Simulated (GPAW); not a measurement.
# Core-hole calculation of the Se K edge in MgSe (F-43m), part 3 of 3

Aim: the near-edge shape at the Se K edge of MgSe (F-43m), and what the core hole does to it.

GPAW 26.7.0; X-ray absorption from dipole matrix elements to empty bands, plane-wave PAW LDA.

So far. Step 3 (Spectrum without a core hole, Se atom 1): Main maxima below 30 eV (height): 5.8 eV (1.57), 14.2 eV (1.21), 18.4 eV (1.19) and 23.6 eV (1.17). A K edge sees empty p states on the absorber. Step 5 (Spectrum with FCH, Se atom 1): Main maxima below 30 eV (height): 5.6 eV (1.65), 14.0 eV (1.16), 17.8 eV (1.15) and 22.6 eV (1.09). 

### 9. Spectrum with FCH, Se atom 1

Another set-up is tried: mixing parameter to 0.9 and limit of SCF steps to 70.

xas.py reads:

```python
import numpy as np
from ase import Atoms
from ase.parallel import parprint, paropen
from gpaw import GPAW, PW, FermiDirac, Mixer, MixerDif, setup_paths
from gpaw.test import gen
setup_paths.insert(0, '.')
gen('Se', name='fch1s', xcname='LDA', corehole=(1, 0, 1), write_xml=True)
from gpaw.mpi import world
world.barrier()

atoms = Atoms('Se4Mg4',
    cell=[[0, 0, 5.93785539],
     [5.93785539, 0, 0],
     [0, 5.93785539, 0]],
    scaled_positions=[[0.75, 0.75, 0.75],
     [0.75, 0.25, 0.25],
     [0.25, 0.25, 0.75],
     [0.25, 0.75, 0.25],
     [0, 0, 0],
     [0, 0.5, 0.5],
     [0.5, 0.5, 0],
     [0.5, 0, 0.5]],
    pbc=True)
atoms.calc = calc = GPAW(legacy_gpaw=True, mode=PW(430, force_complex_dtype=True), xc='LDA', setups={0: 'fch1s'},
    kpts={'size': (3, 3, 3), 'gamma': True}, occupations=FermiDirac(0.02),
    charge=0, mixer=Mixer(0.9, 5, 50), maxiter=70,
    convergence={'density': 0.0001, 'eigenstates': 1e-6}, txt='scf.txt')
energy = atoms.get_potential_energy() + calc.get_reference_energy()
ef = calc.get_fermi_level()
out = dict(energy=energy, fermi=ef, forces=atoms.get_forces().tolist())
parprint(f'all-electron energy {energy:.4f} eV, Fermi level {ef:.4f} eV')
ev = np.array([[calc.get_eigenvalues(k, s) for k in range(len(calc.get_ibz_k_points()))] for s in range(calc.get_number_of_spins())])
out['homo'], out['lumo'], out['counts'] = ev[ev < ef].max(), ev[ev > ef].min(), sorted(set((ev < ef).sum((0, 2)).tolist()))
out['filled'] = (ev[:, 0] < ef).sum(1).tolist()

from ase.units import Ha
from gpaw.xas import dipole_matrix_elements
nb = int(calc.get_number_of_electrons() / 2) + 127
top, nb = nb, nb + 8 + nb // 12
nscf = calc.fixed_density(kpts={'size': (2, 2, 2), 'gamma': True}, nbands=nb,
    convergence={'bands': top, 'eigenstates': 5e-3}, maxiter=60, txt='nscf.txt')
cell = atoms.cell.array
ops = [cell.T @ U.T @ np.linalg.inv(cell.T) for U in nscf.wfs.kd.symmetry.op_scc]
filled = [32]  # bands filled in the ground state, by spin
E = np.arange(-6, 34, 0.1)
fwhm = np.interp(E, [4, 25], [2.33, 3.5])
Y, X, zero, highest = 0, 0, 1e9, 1e9
for spin in range(nscf.get_number_of_spins()):
    wfs = nscf.wfs
    mine = wfs.bd.get_slice()  # this rank's bands
    A = dipole_matrix_elements(wfs.setups[0])
    eps = np.zeros((wfs.kd.nibzkpts, nb))
    d = np.zeros((3, A.shape[1], wfs.kd.nibzkpts, nb), complex)
    for kpt in wfs.kpt_u:
        if kpt.s == spin and 0 in kpt.P_ani:
            eps[kpt.k, mine] = kpt.eps_n * Ha
            d[:, :, kpt.k, mine] = (kpt.weight * wfs.nspins / 2) ** 0.5 * np.inner(A, kpt.P_ani[0])
    world.sum(eps)
    world.sum(d)
    T = np.einsum('amkn,bmkn->abkn', d, d.conj()).real
    T = sum(np.einsum('ai,ijkn,bj->abkn', R, T, R) for R in ops) / len(ops)
    empty = np.ones_like(eps, bool) & (np.arange(nb) >= filled[spin])
    zero, highest = min(zero, eps[empty].min()), min(highest, eps[:, top - 1].min())
    lines = [(eps, T, empty)] if spin == 0 else lines + [(eps, T, empty)]
for eps, T, empty in lines:
    f = np.einsum('aakn->akn', T).reshape(3, -1)
    x = eps.ravel() - zero
    w = np.interp(x, E, fwhm) / 2.35482
    g = np.exp(-0.5 * ((E[:, None] - x) / w) ** 2) / (w * (2 * np.pi) ** 0.5)
    Y = Y + (f * empty.ravel()) @ g.T
    X = X + (f * ~empty.ravel()) @ g.T
out.update(E=E.round(2).tolist(), xas=Y.tolist(), xes=X.tolist(), zero=zero, valid=highest - zero, nk=len(eps), nb=nb)
for i in range(0, len(E), 10):
    parprint(f'{E[i]:7.2f}', *(f'{v:10.3e}' for v in Y[:, i]))
import json
with paropen('out.json', 'w') as f:
    json.dump(out, f)
```

The run is started by

```bash
$ OMP_NUM_THREADS=1 mpirun -n 4 gpaw python xas.py
```

Numbers of over 12 decimals in the logs are rounded to 6 here.

The log of the run:

```text
Input parameters:
  convergence: {density: 0.0001,
                eigenstates: 1e-06}
  kpts: {gamma: True,
         size: (3, 3, 3)}
  maxiter: 70
  mixer: {backend: pulay,
          beta: 0.9,
          method: separate,
          nmaxold: 5,
          weight: 50}
  mode: {ecut: 430.0,
         force_complex_dtype: True,
         name: pw}
  occupations: {fixmagmom: False,
                name: fermi-dirac,
[...]
*p    :     0.350513
*d    :     0.000000
--------------------------------

Diagonalizing with gridspacing h=0.050

state   all-electron     PAW
-------------------------------
4s:      -1.105925    -1.106630
4p:      -0.649487    -0.650084
*d:                   -0.134651
*f:                   -0.017877
-------------------------------
all-electron energy -273144.4565 eV, Fermi level 2.6508 eV
[...]
32.00  9.441e-08  9.441e-08  9.441e-08
  33.00  8.458e-08  8.458e-08  8.458e-08
[key lines of the parts left out:]
Converged after 10 iterations.
Dipole moment: (0.515787, 0.515787, 0.515787) |e|*Ang
Free energy:    -48.024452
Fermi level: 2.65079
```

Elapsed: 12 s, on 4 MPI ranks of Intel Xeon 6975P-C (Granite Rapids), shared host; peak memory 0.28 GiB; 46 s of CPU time.

The risk here was that the mixing parameter is far too large, yet the run reaches the same energy as before to within 5 meV: the setting changed the path, not the result.

This run also has another mesh (2×2×2 against 3×3×3), so part of the 28 % r.m.s. difference comes from the mesh. Another feature, at 16.0 eV (1.72), becomes the highest below 24 eV; the one at 5.6 eV (1.65) is now at 4.4 eV (1.72).

### 10. What the core hole does

Both curves are counted from their own zero, so only the shift of weight within the empty states shows.

| E (eV) | no hole | FCH |
| --- | --- | --- |
| -2.0 | 0.00 | 0.00 |
| -1.0 | 0.01 | 0.01 |
| 0.0 | 0.06 | 0.06 |
| 1.0 | 0.25 | 0.27 |
| 2.0 | 0.61 | 0.66 |
| 3.0 | 0.97 | 1.08 |
| 4.0 | 1.21 | 1.39 |
| 5.0 | 1.46 | 1.60 |
| 6.0 | 1.56 | 1.60 |
| 7.0 | 1.32 | 1.18 |
| 8.0 | 1.06 | 0.84 |
| 9.0 | 0.89 | 0.73 |
| 10.0 | 0.80 | 0.73 |
| 11.0 | 0.77 | 0.79 |
| 12.0 | 0.81 | 0.92 |
| 13.0 | 1.00 | 1.09 |
| 14.0 | 1.20 | 1.16 |
| 15.0 | 1.13 | 1.08 |
| 16.0 | 0.96 | 1.00 |
| 17.0 | 1.01 | 1.09 |
| 18.0 | 1.17 | 1.15 |
| 19.0 | 1.17 | 1.03 |
| 20.0 | 0.99 | 0.89 |
| 21.0 | 0.87 | 0.92 |
| 22.0 | 0.97 | 1.05 |
| 23.0 | 1.14 | 1.08 |
| 24.0 | 1.15 | 0.94 |
| 25.0 | 0.98 | 0.78 |
| 26.0 | 0.77 | 0.67 |
| 27.0 | 0.63 | 0.63 |
| 28.0 | 0.61 | 0.64 |
| 29.0 | 0.64 | 0.66 |
| 30.0 | 0.68 | 0.67 |
| 31.0 | 0.68 | 0.68 |
| 32.0 | 0.65 | 0.70 |

With each curve scaled to its own mean, the area from −2 to 6 eV with the hole is 5.9 against 5.4, and the centre of weight from −1 to 20 eV moves by -0.2 eV (first and strongest maxima below 20 eV: 5.8 eV (1.57), 14.2 eV (1.21) and 18.4 eV (1.19) without the hole, 5.6 eV (1.65), 14.0 eV (1.16) and 17.8 eV (1.15) with it), a small effect on these measures.

### 11. Summary of results

```json
{
 "absorber and edge": "Se K, atom 1 of the ground-state input (counted from 1)",
 "surroundings": "4 Mg at 2.57 Å (tetrahedral, site symmetry -43m)",
 "highest intensity below 24 eV": "5.6 eV above the zero, height 1.65"
}
```

The Se K edge of atom 1, with 4 Mg at 2.57 Å (tetrahedral, site symmetry -43m), has its highest intensity of the first 24 eV at 5.6 eV above the zero, 1.7 times the mean level of the first 20 eV (Gaussian full width 2.33 eV up to 4 eV, rising linearly to 3.5 eV at 25 eV). With each curve scaled to its own mean, the area from −2 to 6 eV with the hole is 5.9 against 5.4, and the centre of weight from −1 to 20 eV moves by -0.2 eV (first and strongest maxima below 20 eV: 5.8 eV (1.57), 14.2 eV (1.21) and 18.4 eV (1.19) without the hole, 5.6 eV (1.65), 14.0 eV (1.16) and 17.8 eV (1.15) with it), a small effect on these measures. A cell with holes 4.2 Å apart changes the curve by 6 % r.m.s. (6 % after the best shift). The script folds with a Gaussian, whereas the core hole's own line is a Lorentzian, so the onset is too steep and the first peak too high. The holes are only 5.9 Å apart, so the shape is probably not converged with cell size; no larger cell was run here. The mesh is coarse (0.35 Å⁻¹ between points), so small maxima may be mesh ripples. The structure is a computed Materials Project entry and may be a hypothetical form.

[Banner, clock and machine lines of the logs are left out without a mark of their own.]

[Logs are printed without paths, hosts, clocks, repeated set-up lines and the standing remarks that a program may print on its own settings, such as how far it seeks lower states.]

[Hosts, paths, dates, database ids (printed as entryN), source tags and the programs' standing remarks are cut or masked in the printed files.]

[Lists of maxima count a maximum above −3 eV only where it reaches 4 % of the highest in the window and stands out from its surroundings by 2 % of it (1.5 % where it reaches 55 %); shoulders and weaker maxima are passed over, and of the rest the first, up to two pre-edge ones and the few strongest are named.]
